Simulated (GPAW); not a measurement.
An input for GPAW 26.7.0 (LiCl (Fm-3m)):

```python
import json
import numpy as np
from gpaw.mpi import world
from gpaw.response.g0w0 import G0W0

gw = G0W0('full.gpw',
    filename='gw',
    kpts=[0],
    bands=(2, 6),
    ecut=250.0,
    integrate_gamma='WS',
    ppa=True,
    ecut_extrapolation=True)
gw.calculate()
res = {mode: {k: v for k, v in r.items() if k != 'sigma_eskwn'}
       for mode, r in gw.all_results.items()}

if world.rank == 0:
    with open('result.json', 'w') as f:
        json.dump(res, f, default=lambda x: x.tolist())
```

The database entry behind the starting cell differs from later determinations by our own check (0.1 to 0.3 % short, probably kX units), so it need not match the best structure at ambient conditions.

```sh
mpirun -n 4 gpaw python run.py
```

The stored states that it reads are on a 6×6×6 mesh. Symmetry: Fm-3m, No. 225, cubic system. Conventional cell: a = 5.130 Å, b = 5.130 Å, c = 5.130 Å, α = 90.00°, β = 90.00°, γ = 90.00°. Nearest to Li lie 6 Cl at 2.56 Å. Nearest to Cl lie 6 Li at 2.56 Å. Farther neighbours and most contacts between anions are not listed.

Question: How long will it take on 4 MPI ranks of Arm Neoverse V1, shared host, and how much memory?

It took 8.6 min; on shared hardware allow 4.3 min to 17 min. Peak host memory was 1.2 GiB.

The screening grows as filled bands × empty bands × pairs of k points, times the square of the screening basis for the matrix.

[Paths, hosts, dates, memory and timing lines, banners, echoed tables and standing remarks are left out of the program output.]

[Logs are printed without paths, hosts, clocks, repeated set-up lines and the standing remarks that a program may print on its own settings, such as how far it seeks lower states.]

[Runs of the session that timed out or met a known fault of the program may be left out.]

[Hosts, paths, dates, database ids (printed as entryN), source tags and the programs' standing remarks are cut or masked in the printed files.]
